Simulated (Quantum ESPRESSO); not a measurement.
# BN (P6_3/mmc): modes at Γ and the response to a field, part 4 of 4

Aim: the zone-centre modes of BN (P6_3/mmc).

Quantum ESPRESSO 7.5; DFT PBEsol, scalar-relativistic, plane waves, PseudoDojo norm-conserving pseudopotentials.

So far. Step 5 (Zone-centre response): The acoustic modes at Γ come out as far as 3.0 cm⁻¹ from zero, where they should vanish, a small numerical error; the Born charges miss their sum rule by 2.2e-4 e, which is good. Step 6 (Modes with the sum rule): The rule moves no optical mode by more than 0.1 cm⁻¹.

The database entry behind the starting cell differs from later determinations by our own check (about 0.3 % short, minor phase), so it need not match the best structure at ambient conditions.

### 8. A frozen mode

The atoms are moved along one mode, by 0.015 Å at most in any Cartesian component, and the restoring forces give its frequency without the response code: a check of the response kernel of this functional.

frozen.in

```
&control
   calculation = 'scf'
   prefix = 'x'
   outdir = './tmp'
   pseudo_dir = './pseudo'
   tprnfor = .true.
/
&system
   ibrav = 4
   celldm(1) = 4.73508646
   celldm(3) = 2.7970213
   nat = 4
   ntyp = 2
   ecutwfc = 92.0
   occupations = 'fixed'
   nbnd = 10
/
&electrons
   conv_thr = 1.0d-11
   mixing_beta = 0.7
   electron_maxstep = 100
/
ATOMIC_SPECIES
 B      10.8100  B.upf
 N      14.0070  N.upf
ATOMIC_POSITIONS crystal
 B      0.331030242   0.659754223   0.250000000
 B      0.668969758   0.340245777   0.750000000
 N      0.335634580   0.673575132   0.750000000
 N      0.664365420   0.326424868   0.250000000
K_POINTS automatic
 12 12 4 0 0 0
```

Started as:

```
OMP_NUM_THREADS=1 mpirun -n 4 pw.x -nk 4 -in frozen.in > frozen.out
```

What it wrote:

```text
[banner, memory and clock lines left out]
Program PWSCF v.7.5

     G-vector sticks info

     bravais-lattice index     =            4
     lattice parameter (alat)  =       4.7351  a.u.
     unit-cell volume          =     257.1640 (a.u.)^3
     number of atoms/cell      =            4
     number of atomic types    =            2
     number of electrons       =        16.00
     number of Kohn-Sham states=           10
     kinetic-energy cutoff     =      92.0000  Ry
     charge density cutoff     =     368.0000  Ry
     scf convergence threshold =      1.0E-11
     mixing beta               =       0.7000
     number of iterations used =            8  plain     mixing
     Exchange-correlation= PBESOL
                           (   1   4  10   8   0   0   0)

     celldm(1)=   4.735086  celldm(2)=   0.000000  celldm(3)=   2.797021
     celldm(4)=   0.000000  celldm(5)=   0.000000  celldm(6)=   0.000000

     crystal axes: (cart. coord. in units of alat)
               a(1) = (   1.000000   0.000000   0.000000 )
               a(2) = (  -0.500000   0.866025   0.000000 )
               a(3) = (   0.000000   0.000000   2.797021 )

     reciprocal axes: (cart. coord. in units 2 pi/alat)
               b(1) = (  1.000000  0.577350 -0.000000 )
               b(2) = (  0.000000  1.154701  0.000000 )
               b(3) = (  0.000000 -0.000000  0.357523 )

     PseudoPot. # 1 for B  read from file:
     ./pseudo/B.upf
     Pseudo is Norm-conserving + core correction, Zval =  3.0
     Using radial grid of 1534 points,  4 beta functions with:
                l(1) =   0
                l(2) =   0
                l(3) =   1
                l(4) =   1

     PseudoPot. # 2 for N  read from file:
     ./pseudo/N.upf
     Pseudo is Norm-conserving + core correction, Zval =  5.0
     Using radial grid of 1058 points,  4 beta functions with:
                l(1) =   0
                l(2) =   0
                l(3) =   1
                l(4) =   1

     atomic species   valence    mass     pseudopotential
     B                 3.00    10.81000     B ( 1.00)
     N                 5.00    14.00700     N ( 1.00)

      4 Sym. Ops., with inversion, found ( 2 have fractional translation)

   Cartesian axes

     site n.     atom                  positions (alat units)
         1        B      tau(   1) = (   0.0011531   0.5713639   0.6992553  )
         2        B      tau(   2) = (   0.4988469   0.2946615   2.0977660  )
         3        N      tau(   3) = (  -0.0011530   0.5833332   2.0977660  )
         4        N      tau(   4) = (   0.5011530   0.2826922   0.6992553  )

     number of k points=   222

     Number of k-points >= 100: set verbosity='high' to print them.

     Dense  grid:    30699 G-vectors     FFT dimensions: (  30,  30,  90)

     Initial potential from superposition of free atoms

     starting charge      15.9995, renormalised to      16.0000
     Starting wfcs are   16 randomized atomic wfcs

     per-process dynamical memory:    57.5 Mb

     Self-consistent Calculation

     iteration #  1     ecut=    92.00 Ry     beta= 0.70
     Davidson diagonalization with overlap
     ethr =  1.00E-02,  avg # of iterations =  2.4

     total energy              =     -53.23603413 Ry
     estimated scf accuracy    <       0.72673115 Ry

     iteration #  2     ecut=    92.00 Ry     beta= 0.70
     Davidson diagonalization with overlap
     ethr =  4.54E-03,  avg # of iterations =  2.1

     total energy              =     -53.43372772 Ry
     estimated scf accuracy    <       0.27909017 Ry

     iteration #  3     ecut=    92.00 Ry     beta= 0.70
     Davidson diagonalization with overlap
     ethr =  1.74E-03,  avg # of iterations =  1.7

     total energy              =     -53.47246856 Ry
     estimated scf accuracy    <       0.00661721 Ry

     iteration #  4     ecut=    92.00 Ry     beta= 0.70
     Davidson diagonalization with overlap
     ethr =  4.14E-05,  avg # of iterations =  5.7

     total energy              =     -53.47815796 Ry
     estimated scf accuracy    <       0.00748160 Ry

     iteration #  5     ecut=    92.00 Ry     beta= 0.70
     Davidson diagonalization with overlap
     ethr =  4.14E-05,  avg # of iterations =  2.0

     total energy              =     -53.47906496 Ry
     estimated scf accuracy    <       0.00022899 Ry

     iteration #  6     ecut=    92.00 Ry     beta= 0.70
     Davidson diagonalization with overlap
     ethr =  1.43E-06,  avg # of iterations =  4.9

     total energy              =     -53.47928152 Ry
     estimated scf accuracy    <       0.00035612 Ry

     iteration #  7     ecut=    92.00 Ry     beta= 0.70
     Davidson diagonalization with overlap
     ethr =  1.43E-06,  avg # of iterations =  1.4

     total energy              =     -53.47926477 Ry
     estimated scf accuracy    <       0.00007676 Ry

     iteration #  8     ecut=    92.00 Ry     beta= 0.70
     Davidson diagonalization with overlap
     ethr =  4.80E-07,  avg # of iterations =  2.0

     total energy              =     -53.47928243 Ry
     estimated scf accuracy    <       0.00000072 Ry

     iteration #  9     ecut=    92.00 Ry     beta= 0.70
     Davidson diagonalization with overlap
     ethr =  4.49E-09,  avg # of iterations =  5.2

     total energy              =     -53.47928460 Ry
     estimated scf accuracy    <       0.00000420 Ry

     iteration # 10     ecut=    92.00 Ry     beta= 0.70
     Davidson diagonalization with overlap
     ethr =  4.49E-09,  avg # of iterations =  1.9

     total energy              =     -53.47928365 Ry
     estimated scf accuracy    <       0.00000173 Ry

     iteration # 11     ecut=    92.00 Ry     beta= 0.70
     Davidson diagonalization with overlap
     ethr =  4.49E-09,  avg # of iterations =  3.0

     total energy              =     -53.47928427 Ry
     estimated scf accuracy    <       0.00000019 Ry

     iteration # 12     ecut=    92.00 Ry     beta= 0.70
     Davidson diagonalization with overlap
     ethr =  1.17E-09,  avg # of iterations =  1.0

     total energy              =     -53.47928424 Ry
     estimated scf accuracy    <       0.00000015 Ry

     iteration # 13     ecut=    92.00 Ry     beta= 0.70
     Davidson diagonalization with overlap
     ethr =  9.13E-10,  avg # of iterations =  1.0

     total energy              =     -53.47928420 Ry
     estimated scf accuracy    <       0.00000007 Ry

     iteration # 14     ecut=    92.00 Ry     beta= 0.70
     Davidson diagonalization with overlap
     ethr =  4.42E-10,  avg # of iterations =  2.0

     total energy              =     -53.47928422 Ry
     estimated scf accuracy    <          7.7E-11 Ry

     iteration # 15     ecut=    92.00 Ry     beta= 0.70
     Davidson diagonalization with overlap
     ethr =  4.83E-13,  avg # of iterations =  5.6

     total energy              =     -53.47928422 Ry
     estimated scf accuracy    <          4.3E-11 Ry

     iteration # 16     ecut=    92.00 Ry     beta= 0.70
     Davidson diagonalization with overlap
     ethr =  2.71E-13,  avg # of iterations =  2.2

     End of self-consistent calculation

     Number of k-points >= 100: set verbosity='high' to print the bands.

     highest occupied, lowest unoccupied level (ev):     4.0926    8.3473

!    total energy              =     -53.47928422 Ry
     estimated scf accuracy    <          8.3E-12 Ry

     The total energy is the sum of the following terms:
     one-electron contribution =     -19.97368348 Ry
     hartree contribution      =      17.97806125 Ry
     xc contribution           =     -17.14941168 Ry
     ewald contribution        =     -34.33425031 Ry

     convergence has been achieved in  16 iterations

     Forces acting on atoms (cartesian axes, Ry/au):

     atom    1 type  1   force =    -0.00000378    0.00002776    0.00000000
     atom    2 type  1   force =     0.00000378   -0.00002776    0.00000000
     atom    3 type  2   force =     0.00000756   -0.00003621    0.00000000
     atom    4 type  2   force =    -0.00000756    0.00003621    0.00000000

     Total force =     0.000066     Total SCF correction =     0.000000

     XML data file, charge density, pseudopotentials, collected wavefunctions
```

The job ended after 34 s (4 MPI ranks of AMD EPYC 7B13 (Zen 3), shared host; 2.3 min of CPU time).

Read from the output:

```yaml
gap_on_the_k_mesh: 4.255 eV
frequency_from_the_forces: 34.6 cm⁻¹
frequency_from_linear_response: 34.2 cm⁻¹
```

The forces give 34.6 cm⁻¹ against 34.2 cm⁻¹ from linear response after the sum rule.

### 9. The LO-TO splitting (1 0 0)

A longitudinal polar mode sets up a macroscopic field that stiffens it; the term hangs on the direction from which q goes to zero.

dynmat.in

```
&input
   fildyn = 'g.dyn'
   asr = 'crystal'
   fileig = 'dynmat.eig'
   q(1) = 1.0
   q(2) = 0.0
   q(3) = 0.0
/
```

Started as:

```
dynmat.x -in dynmat.in > dynmat.out
```

What it wrote:

```text
[banner, memory and clock lines left out]
Program DYNMAT v.7.5

     Reading Dynamical Matrix from file g.dyn
     ...Force constants read
     ...epsilon and Z* read
     Acoustic Sum Rule: || Z*(ASR) - Z*(orig)|| =    1.404787E-04
     Acoustic Sum Rule: ||dyn(ASR) - dyn(orig)||=    9.531132E-06

     Polarizability (A^3 units)
     multiply by 0.509477 for Clausius-Mossotti correction
        10.861379   -0.000000    0.000000
        -0.000000   10.861379    0.000000
         0.000000    0.000000    4.554555

     IR activities are in (D/A)^2/amu units

# mode   [cm-1]    [THz]      IR
    1     -0.00   -0.0000    0.0000
    2      0.00    0.0000    0.0000
    3      0.00    0.0000    0.0000
    4     34.17    1.0245    0.0000
    5     34.17    1.0245    0.0000
    6     65.80    1.9727    0.0000
    7    758.68   22.7447    3.2993
    8    799.56   23.9701    0.0000
    9   1365.69   40.9422    0.0000
   10   1365.69   40.9422    0.0000
   11   1365.83   40.9466   55.1108
   12   1593.33   47.7670   55.1108

[end of the log left out, with the tail of the file of modes that dynmat.x writes under the same name]
```

Run time: 0.63 s. Hardware: 1 thread.

Read from the output:

```yaml
highest_mode_moved_by_the_lo_to_term: 1593 cm⁻¹
```

Zone-centre frequencies as printed; negative means imaginary. Modes:

```tsv
mode	frequency (cm⁻¹)
1	0
2	0
3	0
4	34.17
5	34.17
6	65.8
7	758.7
8	799.6
9	1366
10	1366
11	1366
12	1593
```

The field moves one mode, from 1366 to 1593 cm⁻¹; the others stay.

### 10. Modes along a direction of q (0 0 1)

dynmat.in

```
&input
   fildyn = 'g.dyn'
   asr = 'crystal'
   fileig = 'dynmat.eig'
   q(1) = 0.0
   q(2) = 0.0
   q(3) = 1.0
/
```

Started as:

```
dynmat.x -in dynmat.in > dynmat.out
```

What it wrote:

```text
[banner, memory and clock lines left out]
Program DYNMAT v.7.5

     Reading Dynamical Matrix from file g.dyn
     ...Force constants read
     ...epsilon and Z* read
     Acoustic Sum Rule: || Z*(ASR) - Z*(orig)|| =    1.404787E-04
     Acoustic Sum Rule: ||dyn(ASR) - dyn(orig)||=    9.531132E-06

     Polarizability (A^3 units)
     multiply by 0.509477 for Clausius-Mossotti correction
        10.861379   -0.000000    0.000000
        -0.000000   10.861379    0.000000
         0.000000    0.000000    4.554555

     IR activities are in (D/A)^2/amu units

# mode   [cm-1]    [THz]      IR
    1      0.00    0.0000    0.0000
    2      0.00    0.0000    0.0000
    3      0.00    0.0000    0.0000
    4     34.17    1.0245    0.0000
    5     34.17    1.0245    0.0000
    6     65.80    1.9727    0.0000
    7    799.56   23.9701    0.0000
    8    805.86   24.1589    3.2993
    9   1365.69   40.9422    0.0000
   10   1365.69   40.9422    0.0000
   11   1365.83   40.9466   55.1108
   12   1365.83   40.9466   55.1108

[end of the log left out, with the tail of the file of modes that dynmat.x writes under the same name]
```

It took 0.63 s on 1 thread.

This step gave:

```
highest mode moved by the LO-TO term : 805.9 cm⁻¹
```

Zone-centre frequencies as printed; negative means imaginary. Modes:

```tsv
mode	frequency (cm⁻¹)
1	0
2	0
3	0
4	34.17
5	34.17
6	65.8
7	799.6
8	805.9
9	1366
10	1366
11	1366
12	1366
```

The field moves one mode, from 759 to 806 cm⁻¹; the others stay.

### 11. Modes along a direction of q (1 1 1)

dynmat.in

```
&input
   fildyn = 'g.dyn'
   asr = 'crystal'
   fileig = 'dynmat.eig'
   q(1) = 1.0
   q(2) = 1.0
   q(3) = 1.0
/
```

Started as:

```
dynmat.x -in dynmat.in > dynmat.out
```

What it wrote:

```text
[banners, grids, parts of the stress and lines that vanish by symmetry left out]
[banner, memory and clock lines left out]
Program DYNMAT v.7.5

     Reading Dynamical Matrix from file g.dyn
     ...Force constants read
     ...epsilon and Z* read
     Acoustic Sum Rule: || Z*(ASR) - Z*(orig)|| =    1.404787E-04
     Acoustic Sum Rule: ||dyn(ASR) - dyn(orig)||=    9.531132E-06

     Polarizability (A^3 units)
     multiply by 0.509477 for Clausius-Mossotti correction
        10.861379   -0.000000    0.000000
        -0.000000   10.861379    0.000000
         0.000000    0.000000    4.554555

     IR activities are in (D/A)^2/amu units

# mode   [cm-1]    [THz]      IR
    1      0.00    0.0000    0.0000
    2      0.00    0.0000    0.0000
[...]
11   1365.83   40.9466   55.1108
   12   1548.86   46.4335   54.9784

[end of the log left out, with the tail of the file of modes that dynmat.x writes under the same name]
```

Wall time 0.62 s (1 thread).

Read from the output:

* highest mode moved by the LO-TO term: 1549 cm⁻¹

Zone-centre frequencies as printed; negative means imaginary. Modes:

```tsv
mode	frequency (cm⁻¹)
1	0
2	0
3	0
4	34.17
5	34.17
6	65.8
7	766
8	799.6
9	1366
10	1366
11	1366
12	1549
```

The field moves 2 modes; the highest of them now lies at 1549 cm⁻¹, where the highest that moved away lay at 1366.

### 12. Results

```yaml
space_group_after_relaxation: P6_3/mmc
volume_per_atom: 9.53 Å³
gap_on_the_k_mesh: 4.28 eV
highest_optical_zone_centre_mode_no_lo_to_term: 1366 cm⁻¹
lowest_optical_zone_centre_mode: 34.2 cm⁻¹
highest_mode_moved_by_the_lo_to_term: 1593 cm⁻¹
mean_high_frequency_dielectric_constant: 3.89
largest_born_charge_in_size_third_of_the_trace: 2.02 e
mean_static_dielectric_constant: 5.10
imaginary_optical_modes_at_the_zone_centre_no_q_mesh_in_this_session: none
```

At the PBEsol level the optical modes of BN (P6_3/mmc) at the zone centre (no LO-TO term) run from 34 to 1366 cm⁻¹. Along the directions run, the highest mode that the macroscopic field moves lies at 1593 cm⁻¹. Lattice motion raises the mean dielectric constant from 3.888 to 5.098. Of the 9 optical modes, 4 are Raman active alone, 2 are silent and 3 are infrared active alone; inversion symmetry keeps the two sets apart. These are harmonic frequencies at zero temperature: anharmonic shifts and linewidths and thermal expansion are left out.

[Host names and launcher messages were left out of these logs when they were recorded.]

[Logs are printed without paths, hosts, clocks, repeated set-up lines and the standing remarks that a program may print on its own settings, such as how far it seeks lower states.]

[Hosts, paths, dates, database ids (printed as entryN), source tags and the programs' standing remarks are cut or masked in the printed files.]
